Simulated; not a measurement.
# ZnS (F-43m): modes against biaxial strain in the (001) plane, part 3 of 3

Wanted: the shifts of the zone-centre modes of ZnS (F-43m) with strain.

DFT LDA, scalar-relativistic, plane waves, PAW; PAW set soft_1.

So far, highest optical mode at the zone centre (no LO-TO term) (cm⁻¹): step 4 (modes at rest) 291; step 6 (strain 4 %) 278.

The database entry behind the starting cell differs from later determinations by our own check (about 0.1 % short), so it need not match the best structure at ambient conditions.

## (7) Relaxation of a member: biaxial strain of -4 % in the (001) plane

The cell takes a biaxial strain of -4 % in the (001) plane. The strained lengths are held, while the rest of the cell and the atoms relax.

Input file input.yaml:

```yaml
crystal:
  lattice:
    - [0.0, 2.542423463, 2.7434677889]
    - [2.542423463, 0.0, 2.7434677889]
    - [2.542423463, 2.542423463, 0.0]
  atoms:
    - { symbol: S, position: [0.0, 0.0, 0.0] }
    - { symbol: Zn, position: [0.75, 0.75, 0.75] }
  conventional_axes: [[-1, 1, 1], [1, -1, 1], [1, 1, -1]]
kpoints:
  mp_grid: { grid: [12, 12, 12] }
hamiltonian:
  xc: lda
  pseudopotentials: { kind: paw, paw: { folder: soft_1 }, xc_functional: pbe }
scf:
  occupations: { method: fixed }
output:
  forces: true
  stress: true
  eigenvalues: true
relax:
  adjacent_minimum: "off"
  f_tol: 0.001
  max_steps: 60
  cell: { stress_tol: 0.01, fix: [a, b, gamma] }
```

Launch:

```bash
$ dft run input.yaml --threads 4 --pin off --max-ram 10240MiB --backend cpu --events-out ev --progress --plain --runs-dir out
```

Numbers of over 12 decimals in the logs are rounded to 6 here.

The log of the run:

```text
[...]
Crystal: 2 atoms, lattice volume = 35.467 Å³
Basis set: ecut = 420 eV, 717 PW (Γ)
Bands: 13, of which v1, the nominal top of the filled ones, is band 9 counted from 1 (8 counted from 0)
Symmetry: 8 space group operations
[...]
k-points: 163 of 1728 (time reversal used)
[...]
k-point 162: bands = [... 5 lower, 0.6204, 1.3905, 4.5428, 4.5428, 10.1515, 11.2231, 17.4543, 19.2888]
--- Relaxed structure (4 steps of the walk, 4 accepted, 1 SCFs on fresh bases) ---
[...]
cell:  # Å, volume = 35.8682 Å³
    - [-8.611699381785131e-19, 2.542423463, 2.774495]
    - [2.542423463, 0, 2.774495]
    - [2.542423463, 2.542423463, -7.980624614270318e-19]
  atoms:
    - { symbol: S, position: [0, 0, 0] }
    - { symbol: Zn, position: [0.750000, 0.750000, 0.750000] }
[key lines of the parts left out:]
SCF converged after 8 iterations
Free energy (F): -4117.402031 eV
Fermi energy:    6.915188 eV
P = ⅓ Tr σ = 3.0294 GPa (30.294 kbar)
```

The job ended after 9.9 s (4 threads of Arm Neoverse V2, shared host; peak memory 0.41 GiB).

Step by step:

```
step  energy less that of the first step (eV)  largest force component (eV/Å)  pressure (GPa)  volume (Å³)
   1                                   0.0000                          0.0000            4.24        35.47
   2                                  -0.0016                          0.0000            3.55        35.69
   3                                  -0.0019                          0.0000            3.04        35.87
   4                                  -0.0019                          0.0000            3.03        35.87
  5*                                  -0.0021                          0.0000            3.03        35.87
```

Relaxation steps marked * repeat the geometry before them on a plane-wave basis chosen anew for their cell, so energy and pressure can jump there.

Forces are held to the 8 operations that the run works with; a distortion that breaks them can't arise in this run.

```
conventional cell, symmetrised  before  after  change
                         a (Å)   3.596  3.596  +0.0 %
                         b (Å)   3.596  3.596  +0.0 %
                         c (Å)   5.487  5.549  +1.1 %
              volume (Å³/atom)   17.73  17.93  +1.1 %
```

Final coordinates:

```xyz
2
Lattice="0.0000 2.5424 2.7745 2.5424 0.0000 2.7745 2.5424 2.5424 0.0000" Properties=species:S:1:pos:R:3 pbc="T T T"
S     0.0000    0.0000    0.0000
Zn    3.8136    3.8136    4.1617
```

This step gave:

```yaml
pressure: 3.029 GPa
gap_on_the_k_mesh: 2.124 eV
volume_per_atom: 17.93 Å³
```

The forces vanish by symmetry.

## (8) Modes of this member: biaxial strain of -4 % in the (001) plane

The zone-centre modes follow for biaxial strain of -4 % in the (001) plane, with the response to a field.

input.yaml, the sections that differ from step 7:

```yaml
crystal:
  lattice:
    - [0.0, 2.542423463, 2.7744947058]
    - [2.542423463, 0.0, 2.7744947058]
    - [2.542423463, 2.542423463, 0.0]
  atoms:
    - { symbol: S, position: [0.0, 0.0, 0.0] }
    - { symbol: Zn, position: [0.75, 0.75, 0.75] }
output:
  eigenvalues: true
phonons:
  method: dfpt
  dielectric: true
  rigid_motions: translations
# kpoints, hamiltonian, scf: as in step 7
# relax: removed
```

The log of the run:

```text
[...]
Crystal: 2 atoms, lattice volume = 35.868 Å³
Basis set: ecut = 420 eV, 717 PW (Γ), exchange–correlation on 54×54×54 points (8 copies of the dense FFT grid, shifted against one another)
Bands: 13, of which v1, the nominal top of the filled ones, is band 9 counted from 1 (8 counted from 0)
Symmetry: 8 space group operations
k-points: 868 of 1728 (irreducible under 1 space group operation, time reversal used)
[...]
optical modes at Γ + LO–TO along q̂ = [1.0000, 0.0000, 0.0000]:
      ω (cm⁻¹)  modes    IR ((D/Å)²/amu)
[...]
optical modes at Γ + LO–TO along q̂ = [0.0000, 1.0000, 0.0000]:
      ω (cm⁻¹)  modes    IR ((D/Å)²/amu)
[...]
316.91      1             4.3164
        351.41      1             3.4502
  optical modes at Γ + LO–TO along q̂ = [0.0000, 0.0000, 1.0000]:
      ω (cm⁻¹)  modes    IR ((D/Å)²/amu)
        299.78      2             6.9005
        374.07      1             4.3164
[key lines of the parts left out:]
SCF converged after 9 iterations
Free energy (F): -4117.402031 eV
Fermi energy:    6.915185 eV
```

Wall time 91 s (4 threads); peak memory 1.7 GiB; 5.8 min of CPU time.

This step gave:

```
sum-rule residual before enforcement                    : 4.44e-4 eV/Å²
miss of the charge sum rule                             : 5.52e-4 e
estimated error of the dielectric tensor                : 0.01725
estimated error of the Born charges                     : 0.01332 e
highest optical mode at the zone centre (no LO-TO term) : 316.9 cm⁻¹
lowest optical zone-centre mode                         : 299.8 cm⁻¹
mean high-frequency dielectric constant                 : 6.235
largest Born charge (third of the trace)                : -1.864 e
mean static dielectric constant                         : 8.608
top of the zone-centre spectrum with the field          : 374.1 cm⁻¹
```

Without the LO-TO term. Patterns of degenerate modes are one choice out of their space. The modes at Γ (shares of kinetic energy by element, %):

```
mode  frequency (cm⁻¹)  symmetry  S %  Zn %
   1               0.0  acoustic   33    67
   2               0.0  acoustic   33    67
   3               0.0  acoustic   33    67
   4             299.8         E   67    33
   5             299.8         E   67    33
   6             316.9        B2   67    33
```

Displacements in mode 5 (299.8 cm⁻¹), the largest set to 1:
```
S1   0.00  1.00  0.00
Zn2  0.00 -0.49  0.00
```

Displacements in mode 6 (316.9 cm⁻¹), the largest set to 1:
```
S1   0.00  0.00  1.00
Zn2  0.00  0.00 -0.49
```

Transverse modes. Infrared lines, with heights relative to the strongest:

```
position (cm⁻¹)  label  relative intensity
            300      E                 100
            317     B2                  63
```

Without the LO-TO term the lowest optical mode is real, 300 cm⁻¹, and the highest lies at 316.9 cm⁻¹.

Between step 4 and this run (strain -4 %) the value for the highest optical mode at the zone centre (no LO-TO term) moves from 291 cm⁻¹ to 317 cm⁻¹ (+9 %).

## (9) The series together

The members are set side by side, also those not shown above.

Stress is positive in compression; energies are extrapolated to zero smearing, and E0 is that at rest; the axis is the normal of the plane; the edges not held and the atoms are relaxed in each cell. State of the crystal along the series:

```
strain (%)  in-plane stress (GPa)  free strain along [001] (%)  E - E0 (meV/atom)  gap on mesh (eV)  ε∞ along the axis  ε∞ across the axis, mean  ε0 along the axis  ε0 across the axis, mean  largest Born charge in size, a third of the trace (e)  top mode with the field, highest of q along x, y and z (cm⁻¹)
        -4                  4.543                        4.763              20.31             2.124              6.498                     6.103              9.054                     8.386                                                  1.865                                                          374.1
        -3                  3.304                        3.591              11.18             2.128              6.401                     6.109              8.974                     8.458                                                  1.871                                                          367.1
        -2                  2.137                        2.407              4.858             2.129              6.315                     6.123              8.905                     8.551                                                  1.879                                                          360.3
        -1                  1.035                         1.21              1.185             2.125               6.24                     6.145              8.848                     8.665                                                  1.888                                                          353.6
         0              -0.005863                            0                  0             2.119              6.175                     6.175                8.8                       8.8                                                  1.898                                                          347.1
         1                -0.9759                       -1.244              1.147             2.032               6.12                     6.213               8.76                     8.957                                                   1.91                                                          345.6
         2                 -1.897                       -2.496              4.485             1.949              6.074                      6.26              8.731                      9.14                                                  1.923                                                            344
         3                 -2.765                       -3.772              9.869             1.872              6.038                     6.314              8.711                      9.35                                                  1.937                                                          342.2
         4                 -3.582                       -5.071              17.17             1.799              6.011                     6.378                8.7                      9.59                                                  1.952                                                          340.3
```

Without the LO-TO term; optical modes are counted from below at rest and tracked from member to member by their patterns, and modes that stay within 0.3 cm⁻¹ of each other stand once; labels, where given, are those at rest; the edges not held and the atoms are relaxed in each cell. Optical modes along the series:

```
strain (%)  optical mode 1 T2, singlet (cm⁻¹)  optical mode 2 T2, doublet (cm⁻¹)
        -4                              316.9                              299.8
        -3                              310.1                              297.9
        -2                              303.4                              295.8
        -1                                297                              293.4
         0                              290.7                              290.7
         1                              284.8                              287.9
         2                                279                              284.7
         3                              273.4                              281.2
         4                                268                              277.5
```

Value and slope at zero strain of a cubic (a lower polynomial where under five rows exist) through the rows within 2 % of rest. Slopes at rest:

```
                      mode  frequency (cm⁻¹)  shift per percent of strain (cm⁻¹)  shift per GPa of compressive stress (cm⁻¹)
optical mode 1 T2, singlet             290.7                                -6.1                                        6.07
optical mode 2 T2, doublet             290.7                               -2.78                                        2.76
```

## (10) Summary of results

| Quantity | Value |
| --- | --- |
| members | 9 |
| highest optical mode at the zone centre (no LO-TO term), at rest | 290.7 cm⁻¹ |
| biaxial modulus in the (001) plane | 100 GPa |
| optical mode 1 T2, singlet, shift per percent | -6.10 cm⁻¹ |
| optical mode 2 T2, doublet, shift per percent | -2.78 cm⁻¹ |

In words: The stress changes by 1.00 GPa for each percent, a biaxial modulus of 100 GPa in the (001) plane. For each percent the free edge responds with -1.23 %. The strain lowers the symmetry: the level at 290.7 cm⁻¹ splits, into 316.9 and 299.8 cm⁻¹ at -4 %. The fastest shift in the table of slopes is -6.1 cm⁻¹ for each percent (optical mode 1 T2, singlet), or 6.1 cm⁻¹ for each GPa of compressive stress. For small strain, the measured shift of a line that Raman or infrared light can see, divided by its slope, estimates the stress, if the state of stress is of this kind. For infrared-active modes these slopes hold for the transverse lines; longitudinal ones carry the field and shift otherwise. These are harmonic frequencies at zero temperature: anharmonic shifts, linewidths and thermal expansion are left out. The PAW files were made for PBE; the program adapts parts of them to the functional of the run, but their partial waves stay those of PBE, an approximation that was not tested in this session. Only the zone centre was solved, so an instability at another wavevector cannot show here.

[Logs are printed without paths, hosts, clocks, repeated set-up lines and the standing remarks that a program may print on its own settings, such as how far it seeks lower states.]

[Hosts, paths, dates, database ids (printed as entryN), source tags and the programs' standing remarks are cut or masked in the printed files.]
